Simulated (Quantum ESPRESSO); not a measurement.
## EuHfO3: parallel moments in the primitive cell

Does EuHfO3 keep a moment from a parallel start?

Program: Quantum ESPRESSO 7.5. Level of theory: PBE with U = 6 eV on Eu f (atomic projectors); plane waves with SSSP 1.3 efficiency PBE potentials, no spin-orbit coupling. Results are calculated unless marked as measured.

Report form: the programs' logs are mostly left out.

### 1. Set-up

The structure is cubic, space group Pm-3m (No. 221). The conventional cell has a = 4.098 Å, b = 4.098 Å, c = 4.098 Å, α = 90.00°, β = 90.00°, γ = 90.00°. Nearest to Eu lie 12 O at 2.90 Å. Nearest to Hf lie 6 O at 2.05 Å. Nearest to O lie 2 Hf at 2.05 Å and 4 Eu at 2.90 Å. Farther neighbours and most contacts between anions are not listed.

Structure file:

```cif
data_structure
_symmetry_space_group_name_H-M 'P 1'
_symmetry_Int_Tables_number 1
_cell_length_a 4.0977
_cell_length_b 4.0977
_cell_length_c 4.0977
_cell_angle_alpha 90.000
_cell_angle_beta 90.000
_cell_angle_gamma 90.000
_cell_volume 68.80
loop_
_atom_site_label
_atom_site_type_symbol
_atom_site_fract_x
_atom_site_fract_y
_atom_site_fract_z
_atom_site_occupancy
Eu1 Eu 0.50000 0.50000 0.50000 1
Hf2 Hf 0.00000 0.00000 0.00000 1
O3 O 0.50000 0.00000 0.00000 1
O4 O 0.00000 0.50000 0.00000 1
O5 O 0.00000 0.00000 0.50000 1
```

The cell comes from Materials Project 2023-11-01, a database of computed structures, and need not be the stable phase.

### 2. Run 1, typed as ferro +

The signs are those of the starting moments on the seeded atoms, the atoms that are given a moment.

Input file pw.in:

```
&CONTROL
  calculation = 'scf'
  prefix = 'pwscf'
  outdir = './tmp'
  pseudo_dir = './pseudo'
  disk_io = 'nowf'
/
&SYSTEM
  ibrav = 0
  nat = 5
  ntyp = 3
  ecutwfc = 60
  ecutrho = 440
  nbnd = 36
  occupations = 'smearing'
  smearing = 'fd'
  degauss = 0.00367493
  nspin = 2
  starting_magnetization(1) = 0.4118
  starting_magnetization(2) = 0
  starting_magnetization(3) = 0
/
&ELECTRONS
  conv_thr = 1d-08
  electron_maxstep = 150
  mixing_beta = 0.3
/
ATOMIC_SPECIES
Eu    151.9640 Eu.paw.z_17.atompaw.wentzcovitch.v1.2.upf
Hf    178.4900 Hf-sp.oncvpsp.upf
O      15.9990 O.pbe-n-kjpaw_psl.0.1.UPF
CELL_PARAMETERS angstrom
   4.0976867235    0.0000000000    0.0000000000
   0.0000000000    4.0976867235    0.0000000000
   0.0000000000    0.0000000000    4.0976867235
ATOMIC_POSITIONS crystal
Eu      0.5000000000    0.5000000000    0.5000000000
Hf      0.0000000000    0.0000000000    0.0000000000
O       0.5000000000    0.0000000000    0.0000000000
O       0.0000000000    0.5000000000    0.0000000000
O       0.0000000000    0.0000000000    0.5000000000
K_POINTS automatic
6 6 6 0 0 0
HUBBARD {atomic}
U Eu-4f 6.0000
```

Launch:

```console
OMP_NUM_THREADS=1 mpirun -n 2 pw.x -nk 2 -in pw.in > pw.out
```

It took 80 s on 2 MPI ranks of Arm Neoverse V2, shared host; peak memory 0.97 GiB.

Spin moment in the atom's sphere by atom:

| atom | spin moment in the atom's sphere (μB) |
| --- | --- |
| Eu1 | 6.87 |
| Hf2 | 0.00 |
| O3 | -0.02 |
| O4 | -0.02 |
| O5 | -0.02 |

This step gave:

- smearing term TS: 4.97e-11 eV
- magnetization: 7 μB
- absolute magnetization: 7.102 μB
- final state: ferromagnetic

Spin density in the ac plane at fractional y = 0.000, with atoms of Hf and O within 0.2 Å of it.

Ten even steps from '0' (-2.32 × 1e-2 e/Å³) to '9' (0.39 × 1e-2 e/Å³), each cell a mean:
```
88888720588888
88888743688888
88888877888888
88888888888888
88889999998888
75789999998865
20689999998730
42689999998742
87789999998877
88888999998888
88888888888888
88888766788888
88888720588888
88888842788888
```
Columns run along a (4.1 Å), rows up along c (4.1 Å). Atoms in or near the plane, at fractional coordinates: Hf at (0.00, 0.00), O at (0.50, 0.00), O at (0.00, 0.50).

Valence density in the ac plane at fractional y = 0.000, with atoms of Hf and O within 0.2 Å of it. It is the smooth field of the valence electrons, not physical close to the nuclei.

Values in e/Å³, 14 rows by 14 columns, each cell a mean:
```
2.7 4.1 2.4 0.8 0.9 2.6 5.4 5.9 4.2 1.5 0.7 1.3 3.6 3.5
3.9 3.0 1.2 0.5 0.5 1.2 2.3 2.8 1.8 0.8 0.4 0.7 2.0 3.6
1.5 1.0 0.4 0.2 0.2 0.4 0.7 0.7 0.6 0.3 0.2 0.3 0.7 1.3
0.8 0.6 0.3 0.2 0.1 0.2 0.2 0.2 0.2 0.1 0.1 0.2 0.4 0.7
1.8 1.2 0.5 0.2 0.1 0.1 0.1 0.1 0.1 0.1 0.1 0.3 0.8 1.5
4.9 3.0 1.0 0.3 0.1 0.1 0.0 0.0 0.0 0.1 0.2 0.6 1.8 4.2
6.3 4.6 1.5 0.4 0.1 0.1 0.0 0.0 0.0 0.1 0.2 0.7 2.8 5.9
6.0 4.0 1.3 0.4 0.1 0.1 0.0 0.0 0.0 0.1 0.2 0.7 2.3 5.4
3.1 1.9 0.7 0.3 0.1 0.1 0.1 0.1 0.1 0.1 0.2 0.4 1.2 2.6
1.0 0.7 0.4 0.2 0.1 0.1 0.1 0.1 0.1 0.1 0.1 0.2 0.5 0.9
0.9 0.6 0.3 0.2 0.2 0.3 0.4 0.4 0.3 0.2 0.2 0.2 0.5 0.8
2.8 1.9 0.8 0.3 0.4 0.7 1.3 1.5 1.0 0.5 0.3 0.4 1.2 2.4
3.9 3.9 1.9 0.6 0.7 1.9 4.0 4.6 3.0 1.2 0.6 1.0 3.0 4.1
1.5 3.9 2.8 0.9 1.0 3.1 6.0 6.3 4.9 1.8 0.8 1.5 3.9 2.7
```
Columns run along a (4.1 Å), rows up along c (4.1 Å). Atoms in or near the plane, at fractional coordinates: Hf at (0.00, 0.00), O at (0.50, 0.00), O at (0.00, 0.50).

### 3. Run 2 (no spin polarisation)

Edit pw.in of step 2 so:

```diff
@@ -13,3 +13,3 @@
   ecutrho = 440
-  nbnd = 36
+  nbnd = 33
   occupations = 'smearing'
@@ -17,6 +17,2 @@
   degauss = 0.00367493
-  nspin = 2
-  starting_magnetization(1) = 0.4118
-  starting_magnetization(2) = 0
-  starting_magnetization(3) = 0
 /
```

Wall time 42 s (2 MPI ranks); peak memory 0.85 GiB; 83 s of CPU time.

Numbers from this step:

- smearing term TS: 0.1182 eV
- final state: non-magnetic (no spin polarisation)

### 4. What a mistake does

One input was spoiled on purpose, to see how the program answers.

Edit pw.in of step 3 so:

```diff
@@ -13,3 +13,3 @@
   ecutrho = 440
-  nbnd = 33
+  nbnd = 36
   occupations = 'smearing'
@@ -17,2 +17,5 @@
   degauss = 0.00367493
+  starting_magnetization(1) = 0.4118
+  starting_magnetization(2) = 0
+  starting_magnetization(3) = 0
 /
@@ -20,3 +23,3 @@
   conv_thr = 1d-08
-  electron_maxstep = 150
+  electron_maxstep = 50
   mixing_beta = 0.3
```

It took 39 s on 2 MPI ranks; peak memory 0.89 GiB.

Convergence was reached, yet the input spoils the result.

The fault in the input: starting_magnetization without nspin.

### 5. The states side by side

An order is kept where moments of 0.15 μB or more survive with the typed signs; meshes match where a doubled cell samples the same k points as the first cell.

Orders:

| start | final state | typed order kept | energy over the lowest (meV a seeded atom) | largest site moment (μB) | net moment (μB a cell of the first run) | mesh matched | CPU time (s) |
| --- | --- | --- | --- | --- | --- | --- | --- |
| ferro + | ferromagnetic | yes | 0 | 6.866 | 7 | yes | 160.8 |
| no spin polarisation | non-magnetic | - | 9959 | 0 | 0 | yes | 82.97 |

### 6. The lowest state again, with its states saved

Edit pw.in of step 4 so:

```diff
@@ -5,3 +5,3 @@
   pseudo_dir = './pseudo'
-  disk_io = 'nowf'
+  disk_io = 'low'
 /
@@ -9,2 +9,3 @@
   ibrav = 0
+  celldm(1) = 8
   nat = 5
@@ -13,3 +14,3 @@
   ecutrho = 440
-  nbnd = 36
+  nbnd = 40
   occupations = 'smearing'
@@ -17,2 +18,3 @@
   degauss = 0.00367493
+  nspin = 2
   starting_magnetization(1) = 0.4118
@@ -23,3 +25,3 @@
   conv_thr = 1d-08
-  electron_maxstep = 50
+  electron_maxstep = 150
   mixing_beta = 0.3
@@ -30,6 +32,6 @@
 O      15.9990 O.pbe-n-kjpaw_psl.0.1.UPF
-CELL_PARAMETERS angstrom
-   4.0976867235    0.0000000000    0.0000000000
-   0.0000000000    4.0976867235    0.0000000000
-   0.0000000000    0.0000000000    4.0976867235
+CELL_PARAMETERS alat
+   0.9679382064913    0.0000000000000    0.0000000000000
+   0.0000000000000    0.9679382064913    0.0000000000000
+   0.0000000000000    0.0000000000000    0.9679382064913
 ATOMIC_POSITIONS crystal
```

Elapsed: 77 s, on 2 MPI ranks; peak memory 0.97 GiB.

Numbers from this step:

```yaml
smearing_term_ts: 2.08e-11 eV
magnetization: 7 μB
absolute_magnetization: 7.102 μB
final_state: ferromagnetic
largest_moment: 6.866 μB
```

### 7. Löwdin moments

projwfc.x projects the saved states on orthogonalised atomic orbitals of the pseudopotential files.

Elapsed: 3.8 s, on 2 MPI ranks; peak memory 0.37 GiB; 7.6 s of CPU time.

| atom | moment in the sphere (μB) | Löwdin moment (μB) | Löwdin charge (e) |
| --- | --- | --- | --- |
| Eu1 | 6.866 | 7.026 | 17.039 |
| Hf2 | 0.003 | 0.013 | 10.370 |
| O3 | -0.017 | -0.016 | 6.486 |
| O4 | -0.017 | -0.016 | 6.486 |
| O5 | -0.017 | -0.016 | 6.486 |

### 8. Occupations of the corrected shells in the lowest state

Occupations of the Hubbard shells:

| block | type | shell | spin | electrons | occupation numbers |
| --- | --- | --- | --- | --- | --- |
| 1 | Eu | 4f | up | 6.96 | 0.988 0.994 0.994 0.994 0.996 0.996 0.996 |
| 1 | Eu | 4f | down | 0.0163 | 0.001 0.001 0.001 0.001 0.004 0.004 0.004 |

### 9. What came out

```
state found                              : ferromagnetic (from ferro +)
largest site moment                      : 6.87 μB
state without moments (under the same U) : 9959 meV a seeded atom higher
```

In words: Under a U the spinless run pays the Hubbard penalty of a partly filled shell, so its energy overstates what forming the moments gains. The largest moment reads 6.87 μB in the sphere and 7.03 μB by Löwdin projection; a site moment hangs on how space is shared out. No opposed start was run, so this says nothing of the order that the crystal takes. The 4f shell is half filled, so the spin-only picture is fair. In another run degenerate orbitals of a corrected shell are partly filled, so under the U its energy may be too high.

[Logs and program files are shortened in this print: banners, set-up blocks, solver, clock and traceback lines can be left out without a mark of their own.]

[Logs are printed without paths, hosts, clocks, repeated set-up lines and the standing remarks that a program may print on its own settings, such as how far it seeks lower states.]

[Hosts, paths, dates, database ids (printed as entryN), source tags and the programs' standing remarks are cut or masked in the printed files.]

[Where a cell is said to come from a database of computed structures, the database is the Materials Project.]
